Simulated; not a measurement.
# BP (F-43m): H_i (bond centre, by P), q = 0, part 2 of 2

Wanted: the geometry of H_i (bond centre, by P) at charge 0 in BP (F-43m), and the states that it brings. We take a cell of 54 host atoms with 1 H put in.

Plane-wave PAW DFT, r2SCAN; relaxation and single points of a defect supercell.

So far. Step 2 (Relaxation, r2SCAN): Among the bonds that opened: P10–B35 1.96 to 2.78 Å.

## (3) Single point on the relaxed structure

Level of this step: plane-wave PAW DFT, r2SCAN; single point of a neutral defect supercell on the structure relaxed with r2SCAN.

This run also reports how far each state near the gap is spread, and the spin density at the nuclei.

Contents of q0_M1.point/input.yaml:

```yaml
crystal:
  checkpoint: "../q0_M1.relax.run"
  host: checkpoint
basis:
  ecutwfc: 500
  xc_grid: 2
hamiltonian:
  xc: r2scan
kpoints:
  mp_grid: { grid: [2, 2, 2], shift: [0.5, 0.5, 0.5] }
magnetization:
  spin_polarized: true
  initial_magnetization: 1
  spin_locking: { lock_magnetization: hard }
scf:
  occupations: { method: fixed }
  max_iter: 60
output:
  forces: true
  eigenvalues: true
  charged_corrections:
    epsilon: 9.31
    static_epsilon: 9.42
    defect_position: [0.291667, 0.625, 0.625]
  eigenstates: { localisation: true }
  populations: true
  efg: {}
checkpoint:
  read: "../q0_M1.relax.run"
  write: "../q0_M1.point.run"
  compress: false
  write_wavefunctions: false
  write_every: 100000
```

Run with:

```sh
dft run input.yaml --threads 4 --pin off --max-ram 7536MiB --backend cpu --events-out ev --progress --plain --runs-dir out
```

Numbers of over 12 decimals in the logs are rounded to 6 here.

What it wrote:

```text
[...]
crystal.checkpoint: the structure is that of <dir>, a `relax` run, at its step 9: its result, under r2scan at a charge of 0 e; 55 atoms read, 0 with a starting moment; crystal.structure_sha256 for this input is
[...]
Crystal: 55 atoms, lattice volume = 630.197 Å³
Basis set: ecut = 500 eV, 16049 PW (Γ), exchange–correlation on 144×144×144 points (8 copies of the dense FFT grid, shifted against one another)
Bands: 164, of which v1, the nominal top of the filled ones, is band 109 counted from 1 (108 counted from 0)
Symmetry: 1 space group operations
[...]
k-points: 4 of 8 (time reversal used)
[...]
Stability of the state it starts from, as read at its close in the collinear treatment: not read, because the mixer in use, unlike msr1, does not test its closes by its own steps (another_mixer); its run was given moments
Starting moments: Σ|m| = 1 μB on 55 of 55 sites; this step starts from the density that it was given
[...]
SCF iter   1: F=—  HF=-24763.723681 eV  |F-HF|=—  |Δ(HF+E_count)|=         —  Δρ=1.41e-6 (↑1.39e-6 ↓1.41e-6)  dr2=4.66e-8  dr2_τ=1.69e-10  dr2_m=2.74e-11  M=1.000 μB ∫|m|=1.157 μB  β_m=1.20  ethr=6.79e-11  ⟨swp⟩=3.0  Hψ=3070  notcnv=0
[...]
SCF iter   2: F=-24763.723681 eV  HF=-24763.723681 eV  |F-HF|=6.65e-9  |Δ(HF+E_count)|=   5.46e-9  Δρ=1.08e-6 (↑1.07e-6 ↓1.08e-6)  dr2=2.78e-8  dr2_τ=1.03e-10  dr2_m=5.81e-12  M=1.000 μB ∫|m|=1.157 μB  ethr=2.15e-11  ⟨swp⟩=2.5  Hψ=2216  notcnv=0
SCF 1 converged in 2 iterations: F = -24763.723681 eV  dr2 = 2.78e-8
[...]
this state was not tested for a lower state beside it, because the mixer in use, unlike msr1, does not test its closes by its own steps (another_mixer; see scf.mixing.algorithm and scf.lower_state_search)
SCF converged after 2 iterations
Magnetization: 1.0000 μB (109.0000 up, 108.0000 down)
Absolute magnetization: 1.1595 μB (∫|ρ↑−ρ↓|, with the PAW one-centre terms)
[...]
Per-site moments (μB) at R_I (Å): [(0.000576512, 0.809393), (0.000106126, 0.810311), (0.00199803, 0.809548), [... 52 left out ...]
Free energy (F): -24763.723681 eV
[...]
Internal energy: -24763.723681 eV  (E = F + TS)
E sigma→0 (E₀):  -24763.723681 eV
Fermi energy:    10.087042 (↑ 10.087042, ↓ 8.988491) eV
[...]
--- Forces (eV/Å), atoms counted from 1 ---
  atom   1  B     -0.00161344    -0.00033458    -0.00087089
  atom   2  P     -0.00101567     0.00077885     0.00100417
  [... 7 atoms left out ...]
  atom  10  P     -0.00272714    -0.00029843    -0.00076965
  [... 1 atom left out ...]
  atom  12  P     -0.00041167     0.00164605    -0.00255743
  [... 3 atoms left out ...]
  atom  16  P     -0.00015449    -0.00171030     0.00149521
  atom  17  B     -0.00067734     0.00099289     0.00114633
  [... 10 atoms left out ...]
  atom  28  P     -0.00349453     0.00008476    -0.00157238
  atom  29  B      0.00207139     0.00060360     0.00001250
  [... 3 atoms left out ...]
  atom  33  B      0.00197603    -0.00024236     0.00021148
  [... 1 atom left out ...]
  atom  35  B      0.00192535    -0.00000160     0.00088376
  [... 11 atoms left out ...]
  atom  47  B     -0.00073586     0.00140771     0.00202371
  [... 7 atoms left out ...]
  atom  55  H     -0.00367050    -0.00156078    -0.00290457
  max |Σ_I F_I| component: 1.94e-3 eV/Å
--- PAW observables at the nuclei: V_zz in 10²¹ V/m², potentials from the cell's mean, atoms counted from 1 ---
  [... 18 lines on atoms farther from the defect left out ...]
  atom  10  P  V_zz =    +4.894969   η = 0.0002   by run symmetry: allowed
            electrostatic potential = -1495.323355 V   contact ρ = 15992.108789 e/Å³   contact ρ_s (e/Å³): all electrons +1.298094, valence +0.957747
  [... 2 lines on atoms farther from the defect left out ...]
  atom  12  P  V_zz =    -0.969798   η = 0.5474   by run symmetry: allowed
[...]
atom  16  P  V_zz =    -0.969000   η = 0.5486   by run symmetry: allowed
[...]
atom  17  B  V_zz =    +0.165515   η = 0.6876   by run symmetry: allowed
[...]
atom  28  P  V_zz =    -0.969721   η = 0.5477   by run symmetry: allowed
[...]
atom  29  B  V_zz =    +0.165266   η = 0.6877   by run symmetry: allowed
[...]
atom  33  B  V_zz =    +0.165360   η = 0.6890   by run symmetry: allowed
[...]
atom  35  B  V_zz =    +0.397198   η = 0.0005   by run symmetry: allowed
[...]
atom  47  B  V_zz =    -0.066190   η = 0.5633   by run symmetry: allowed
[...]
atom  55  H  V_zz =    +2.787024   η = 0.0000   by run symmetry: allowed
[...]
--- Band table (eV; the first three rows and the last of 8) ---
[...]
[... further k-points left out ...]
--- Löwdin populations: 55 sites ---
  site symbol       q [e]    m [muB]
     0      B      3.6896     0.0018
     1      P      4.2474     0.0007
  [... 7 atoms left out ...]
     9      P      4.2696     0.4768
  [... 1 atom left out ...]
    11      P      4.2195    -0.0026
  [... 3 atoms left out ...]
    15      P      4.2194    -0.0025
    16      B      3.7134    -0.0077
  [... 10 atoms left out ...]
    27      P      4.2195    -0.0026
    28      B      3.7134    -0.0077
  [... 3 atoms left out ...]
    32      B      3.7134    -0.0077
  [... 1 atom left out ...]
    34      B      3.6372     0.2128
  [... 11 atoms left out ...]
    46      B      3.6879     0.0040
  [... 7 atoms left out ...]
    54      H      0.9723    -0.0100
  spilling = 0.008682 (of n_electrons = 217.000000)
```

Wall time 57 s (4 threads of Arm Neoverse V1, shared host); peak memory 3 GiB; 3.7 min of CPU time.

States next to the filling edge at the first k-point, on the run's own zero (eigenstates.tsv). The participation number counts the atoms that a state is spread over, of 55; bands count from 0.

```csv
spin,band,energy (eV),occupation,participation,largest share on,share
down,102,7.712,1.00,46.8,B5,0.03
down,103,8.039,1.00,52.3,B3,0.03
down,104,8.039,1.00,52.3,B45,0.03
down,105,8.206,1.00,54.1,B37,0.02
down,106,8.988,1.00,53.3,B23,0.02
down,107,8.989,1.00,53.3,B53,0.02
down,108,10.604,0.00,20.3,P10,0.17
down,109,11.081,0.00,54.2,P38,0.02
down,110,11.081,0.00,54.2,P38,0.02
down,111,11.208,0.00,46.1,B35,0.06
down,112,11.432,0.00,51.2,P34,0.03
up,103,8.020,1.00,52.6,B3,0.03
up,104,8.020,1.00,52.6,B45,0.03
up,105,8.167,1.00,53.7,B37,0.02
up,106,8.971,1.00,53.2,B51,0.02
up,107,8.971,1.00,53.2,B21,0.02
up,108,9.859,1.00,10.7,P10,0.26
up,109,11.068,0.00,54.2,P38,0.02
up,110,11.068,0.00,54.2,P38,0.02
up,111,11.080,0.00,47.8,B35,0.06
up,112,11.419,0.00,51.1,P34,0.03
up,113,11.419,0.00,51.1,P18,0.03
```

Under r2SCAN at the first k-point of a 2×2×2 shifted mesh, the highest filled state is spin up, spread over 11 of 55 atoms, and the lowest empty one, 0.74 eV above it, is spin down, spread over 20 of 55 atoms.

Löwdin populations of the atoms near the centre, and their excess over far atoms of the same element, which can also hold differences between inequivalent host sites (the log counts sites from 0):

```csv
atom,distance from the centre (Å),electrons,excess
H55,0.09,0.972,-
B35,1.31,3.637,-0.054
P10,1.47,4.270,0.030
P12,2.52,4.219,-0.020
P28,2.52,4.219,-0.020
P16,2.52,4.219,-0.020
B29,2.53,3.713,0.022
B17,2.54,3.713,0.022
```

The largest moments in the atoms' spheres: P10 0.08, B35 0.04, B23 0.02, B53 0.02, B31 0.02, H55 0.01 μB.

Contact couplings A = (2/3) μ0 ge μB gN μN ρs / (2S h), for each element's most abundant magnetic isotope:

```csv
atom,isotope,distance from the centre (Å),contact spin density (e/Å³),A (MHz)
P10,31P,1.47,1.30,348.4
P4,31P,4.08,0.375,100.7
P8,31P,4.08,0.375,100.6
P46,31P,4.08,0.375,100.5
B35,11B,1.31,0.430,91.3
B23,11B,4.07,0.129,27.5
B53,11B,4.07,0.129,27.5
B31,11B,4.07,0.129,27.5
P6,31P,3.35,0.0800,21.5
P22,31P,3.35,0.0800,21.5
```

From the caveats of place-levels on the r2SCAN run of this state at a 2×2×2 shifted mesh, each cut to its opening words:

- charge 0 (1 μB): flagged: stability check not made

## (4) Results

| Property | Result |
| --- | --- |
| charge | 0 |
| total moment | 1.00 μB, locked in the input |
| energy gained in the first finished relaxation of this state as set up | 9.66 eV, from the start as set up |
| largest displacement from the places given at the start | 0.49 Å |
| neighbours of H55 | B 1.22, P 1.55, P 2.46, P 2.46, P 2.46, B 2.59, B 2.59, B 2.60 Å |
| highest filled state at the first k-point | spin up, spread over 11 of 55 atoms |
| lowest empty state at the first k-point | 0.74 eV above it, spin down, spread over 20 of 55 atoms |
| largest contact hyperfine coupling | 348 MHz (31P, P10) |

At charge 0 the cell relaxes by 9.66 eV from its start (a figure that depends in part on that start) in its first finished relaxation; after the last one (r2SCAN) atoms stand up to 0.49 Å from the places given at the start; at the first k-point the highest filled state is spread over 11 of 55 atoms and the lowest empty one lies 0.74 eV above it. place-levels (r2SCAN) holds charge 0 at 1 μB, and puts (+1/0) at 0.71 eV and (0/−1) at 1.53 eV above the valence top, with a gap of 1.41 eV. The energy fell by 9.662 eV from the randomly displaced start; against the sites as typed, P10 ends farthest off, by 0.49 Å, once the mean shift is taken out. Keep in mind: r2SCAN makes the gap too small and tends to spread out bound carriers.

[Logs are printed without paths, hosts, clocks, repeated set-up lines and the standing remarks that a program may print on its own settings, such as how far it seeks lower states.]

[Hosts, paths, dates, database ids (printed as entryN), source tags and the programs' standing remarks are cut or masked in the printed files.]

[A defect's name tells the site on which it was built; relaxed atoms can leave that site.]

[For some hosts the program warned that the k-mesh of the response run may be too coarse for force constants and the static dielectric constant; such warnings are not shown here.]
